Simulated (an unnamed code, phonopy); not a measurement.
# Calculated records

## AlNi (Pm-3m): a volume series of phonon spectra

The structure is cubic, space group Pm-3m (No. 221). Conventional cell: a = 2.862 Å, b = 2.862 Å, c = 2.862 Å, α = 90.00°, β = 90.00°, γ = 90.00°. Nearest to Al lie 8 Ni at 2.48 Å. Ni has 8 Al at 2.48 Å nearest. Farther neighbours are not listed.

```xyz
2
Lattice="2.8620 0.0000 0.0000 0.0000 2.8620 0.0000 0.0000 0.0000 2.8620" Properties=species:S:1:pos:R:3 pbc="T T T"
Al    0.0000    0.0000    0.0000
Ni    1.4310    1.4310    1.4310
```

| Property | Result |
| --- | --- |
| method | DFT PBEsol, scalar-relativistic, plane waves, PAW |
| program | unnamed code and phonopy 4.10.0 |
| settings of one run | cutoff 420 eV, 16×16×16 k-mesh, Methfessel-Paxton occupations, smearing width 0.2 eV, search for lower states off, 4×4×4 q-mesh, PAW set soft 2 |
| cost | 14 runs, 17 min in all on 8 threads of Arm Neoverse V1, shared host (the runs of this entry) |
| notes | The database entry behind the starting cell differs from later determinations by our own check (about 0.2 % short). This run has no spin polarisation, although Ni can carry a moment. The fit leaves out the electrons’ free energy, which adds to C_P and to the expansion of a metal at high temperature. The run has no spin polarisation although the cell holds an element with an open d or f shell; a magnetic state could change the volume and the force constants. |
| volume expansion coefficient at 300 K | 38.14 1e-6/K |
| isothermal bulk modulus at 300 K | 162.5 GPa |
| C_P at 300 K | 22.87 J/mol-atom/K |
| Grüneisen parameter at 300 K | 1.985 |
| mean mode Grüneisen parameter at 300 K | 1.94 |

Near room temperature AlNi expands by 38.1 × 10⁻⁶/K in volume by PBEsol, with C_P = 22.9 J/(mol K) per mole of atoms and B_T = 162 GPa. The table stops at 850 K because beyond it the fitted volume comes within 1 % of the largest computed cell, where the fit loses its support.

[Logs are printed without paths, hosts, clocks, repeated set-up lines and the standing remarks that a program may print on its own settings, such as how far it seeks lower states.]

[Hosts, paths, dates, database ids (printed as entryN), source tags and the programs' standing remarks are cut or masked in the printed files.]

[A step with changed settings may run another functional than the one named; its input shows which.]
